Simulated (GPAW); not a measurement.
## Second-order optical response of AgI

How strongly does AgI double the frequency of light? The cell comes from an older database entry, whose edges can differ from later determinations, mostly by under a per cent.

Calculated with GPAW 26.7.0; DFT, PBE, plane-wave PAW (GPAW data sets), scalar-relativistic, independent-particle second-harmonic generation.

The database entry behind the starting cell differs from later determinations by our own check (about 0.3 % short), so it need not match the best structure at ambient conditions.

### 1. Set-up

It takes space group F-43m (No. 216, cubic). Conventional cell: a = 6.473 Å, b = 6.473 Å, c = 6.473 Å, α = 90.00°, β = 90.00°, γ = 90.00°. Nearest to I lie 4 Ag at 2.80 Å. Nearest to Ag lie 4 I at 2.80 Å. Farther neighbours and most contacts between anions are not listed.

### 2. Ground state

The self-consistent density comes first; it also tells whether there is a gap, which decides the occupations and the need for a Drude term.

This step: DFT, PBE, plane-wave PAW (GPAW data sets), scalar-relativistic, ground state (GPAW 26.7.0).

gs.py reads:

```python
from ase import Atoms
from ase.dft.bandgap import bandgap
from gpaw import GPAW, PW, FermiDirac

atoms = Atoms(['I', 'Ag'],
              cell=[[0.000000000000, 3.236500000000, 3.236500000000],
                    [3.236500000000, 0.000000000000, 3.236500000000],
                    [3.236500000000, 3.236500000000, 0.000000000000]],
              scaled_positions=[[0.750000000000, 0.750000000000, 0.750000000000],
                                [0.000000000000, 0.000000000000, 0.000000000000]],
              pbc=[True, True, True])
atoms.calc = GPAW(mode=PW(500), xc='PBE', kpts={'size': (6, 6, 6), 'gamma': True},
                  occupations=FermiDirac(0.05), maxiter=150, txt='gs.txt')
print('energy (eV)', atoms.get_potential_energy())
print('Fermi level (eV)', atoms.calc.get_fermi_level())
print('valence electrons', atoms.calc.get_number_of_electrons())
print('gap (eV)', bandgap(atoms.calc, output=None)[0])
print('direct gap (eV)', bandgap(atoms.calc, direct=True, output=None)[0])
atoms.calc.write('gs.gpw')
```

Started as:

```sh
$ OMP_NUM_THREADS=1 python gs.py
```

Numbers of over 12 decimals in the logs are rounded to 6 here.

Log:

```text
__  _  _
 | _ |_)|_||  |
 |__||  | ||/\| - 26.7.0

Versions:
  Python: 3.12.14
  ASE:    3.29.0
  Numpy:  2.5.5
  Scipy:  1.18.1
  Libxc:  7.0.0

Input parameters:
  mode=PW(ecut=500.0),
  kpts=MonkhorstPack(size=(6, 6, 6), gamma=True),
  maxiter=150,
  occupations=Occupations(name='fermi-dirac', width=0.05, fixmagmom=False),
  xc=XC(name='PBE')

Diagonalizing LCAO Hamiltonian
Converting LCAO to pw mode

[...]
|          4 |        -1.122 |     2.000 |
|          5 |        -1.122 |     2.000 |
[...]
|         14 |         8.895 |     0.000 |
|         15 |         8.895 |     0.000 |

Gap: 1.337 eV
Transition (v -> c):
  (s=0, k=0, n=11, [0.00, 0.00, 0.00]) -> (s=0, k=0, n=12, [0.00, 0.00, 0.00])
No difference between direct/indirect transitions

--- standard output ---
energy (eV) -4.847518
Fermi level (eV) 3.855531
valence electrons 24.0
gap (eV) 1.337191
direct gap (eV) 1.337191
[key lines of the parts left out:]
Converged in 8 steps
Free energy:      -4.847518
dipole moment: (-15.058898, -15.058898, -15.058898)  # |e|*Ang
```

Elapsed: 6.3 s, on 1 thread of Intel Xeon Platinum 8488C (Sapphire Rapids), shared host; peak memory 0.15 GiB.

Read-outs, printed or worked out from the files:

| Quantity | Value |
| --- | --- |
| energy | -4.848 eV |
| Fermi energy | 3.856 eV |
| gap on the k-mesh | 1.337 eV |
| direct gap on the mesh | 1.337 eV |
| electrons | 24 |

There is a gap, 1.34 eV on this mesh (points off the mesh can give less).

### 3. Momentum matrix elements

First the matrix elements, on the mesh without point-group folding.

This step: DFT, PBE, plane-wave PAW (GPAW data sets), scalar-relativistic, bands at fixed density, momentum matrix elements (GPAW 26.7.0).

nlo.py reads:

```python
from ase.dft.bandgap import bandgap
from gpaw import GPAW, FermiDirac
from gpaw.nlopt.matrixel import make_nlodata

calc = GPAW('gs.gpw').fixed_density(kpts={'size': (8, 8, 8), 'gamma': False}, nbands=28, convergence={'bands': 22},
                                    occupations=FermiDirac(0.001), symmetry={'point_group': False, 'time_reversal': True}, txt='nlo.txt')
print('gap (eV)', bandgap(calc, output=None)[0])
print('direct gap (eV)', bandgap(calc, direct=True, output=None)[0])
print('top band over the Fermi level (eV)', min(calc.get_eigenvalues(kpt=k)[21] for k in range(len(calc.get_ibz_k_points()))) - calc.get_fermi_level())
calc.write('nlo.gpw', mode='all')
make_nlodata('nlo.gpw', ni=0, nf=22).write('mml.npz')
```

Started as:

```sh
$ OMP_NUM_THREADS=1 python nlo.py
```

Log:

```text
Diagonalizing LCAO Hamiltonian
Converting LCAO to pw mode
convergence criteria:
- Maximum integral of absolute [eigenst]ate change: 4e-08 eV^2 / valence electron
maximum number of iterations: 150

SCF iterations
|iter     |      energy | eigst |  dens |
|iter:   1||             | +2.25 |       |
|iter:   2||             | +0.37 |       |
|iter:   3||             | -1.81 |       |
|iter:   4||             | -3.59 |       |
|iter:   5||             | -5.45 |       |
|iter:   6||             | -6.94 |       |
|iter:   7||             | -7.72c|       |
SCF steps: 7
  __  _  _
[...]
Versions:
  Python: 3.12.14
  ASE:    3.29.0
  Numpy:  2.5.5
  Scipy:  1.18.1
  Libxc:  7.0.0

Input parameters:
  mode=PW(ecut=500.0),
  convergence={'bands': 22},
  gpts=array([24, 24, 24]),
  kpts=MonkhorstPack(size=(8, 8, 8), gamma=False),
  maxiter=150,
  nbands=28,
  occupations=Occupations(name='fermi-dirac', width=0.001, fixmagmom=False),
  parallel={},
  symmetry=Symmetry(point_group=False),
  xc=XC(name='PBE')

--- standard output ---
gap (eV) 1.578210
direct gap (eV) 1.578210
top band over the Fermi level (eV) 10.903343
At least 0.01 GB of memory is required on master.
Calculating momentum matrix elements for spin channel 0.
9.052185s |----------------------------------------| Time: 4.662s
```

It took 97 s on 1 thread; peak memory 0.48 GiB.

Read-outs, printed or worked out from the files:

| Item | Value |
| --- | --- |
| direct gap on the mesh | 1.578 eV |

### 4. Second-harmonic generation

The second-order response, which needs sums over three bands.

This step: DFT, PBE, plane-wave PAW (GPAW data sets), scalar-relativistic, independent-particle second-harmonic generation (GPAW 26.7.0).

shg.py reads:

```python
import numpy as np
from gpaw.mpi import world
from gpaw.nlopt.basic import NLOData
from gpaw.nlopt.shg import get_shg

nlodata = NLOData.load('mml.npz', comm=world)
w = np.linspace(0.05, 6, 121)
for pol in ['xyz']:
    x = get_shg(nlodata, freqs=w, eta=0.1, pol=pol, eshift=0.5, gauge='lg', out_name=f'shg_{pol}.npy')
    np.savetxt(f'shg_{pol}.txt', np.c_[w, x[1].real * 1e12, x[1].imag * 1e12], fmt='%.5g', header='eV, Re and Im chi(2) in pm/V')
```

Started as:

```sh
$ OMP_NUM_THREADS=1 python shg.py
```

Log:

```text

--- standard output ---
Calculating SHG spectrum (in 1 cores).
Calculation in the lg gauge for element xyz.
At least 34.03 MB of memory is required.
24.74853515625s |----------------------------------------| Time: 12.255s
```

It took 13 s on 1 thread; peak memory 0.1 GiB.

Read-outs, printed or worked out from the files:

| Item | Value |
| --- | --- |
| largest chi(2) component at low energy | 15.42 pm/V |
| largest chi(2) at a resonance | 165.6 pm/V |

Table of |χ(2)(−2ω;ω,ω)|, xyz by pump photon energy:

```
pump photon energy (eV)  |χ(2)(−2ω;ω,ω)|, xyz (pm/V)
                    0.2                         15.7
                    0.4                         16.6
                    0.6                         18.5
                    0.8                         22.2
                    1.0                         28.3
                    1.2                         27.6
                    1.4                         28.0
                    1.6                         32.8
                    1.8                         49.7
                    2.0                         51.2
                    2.2                         63.0
                    2.4                         58.6
                    2.6                         51.4
                    2.8                         49.7
                    3.0                         63.3
                    3.2                         87.2
                    3.4                          159
                    3.6                         51.1
                    3.8                         66.6
                    4.0                         37.8
                    4.2                         24.3
                    4.4                         30.0
                    4.6                         34.5
                    4.8                         42.7
                    5.0                         70.5
                    5.2                         14.5
                    5.4                         51.8
                    5.6                         32.7
                    5.8                         54.4
                    6.0                         33.8
```

### 5. What came out

```json
{"largest chi(2) component at low energy (second-harmonic generation, xyz, scissors 0.5 eV)": "15.4 pm/V"}
```

The largest component at low energy is 15.4 pm/V with a scissors shift of 0.5 eV; the highest resonance of the components run reaches 166 pm/V on the program's fine grid, a height that hangs on mesh and broadening. Heights and fine structure depend on the k-mesh and the broadening typed. These are independent-particle sums without local fields or excitons; the scissors shift is typed, and χ(2) falls as the gap grows. Spin-orbit coupling is left out although heavy atoms are present. Second-order sums converge slowly in k, and this mesh is coarse, so single components can be off by a large factor. Besides steps told in other documents, this task had 2 runs with a known fault of program or setting; those not told in a step above aren't shown.

[Machine, clock and banner lines and Python warnings are left out of the logs.]

[Logs are printed without paths, hosts, clocks, repeated set-up lines and the standing remarks that a program may print on its own settings, such as how far it seeks lower states.]

[Hosts, paths, dates, database ids (printed as entryN), source tags and the programs' standing remarks are cut or masked in the printed files.]
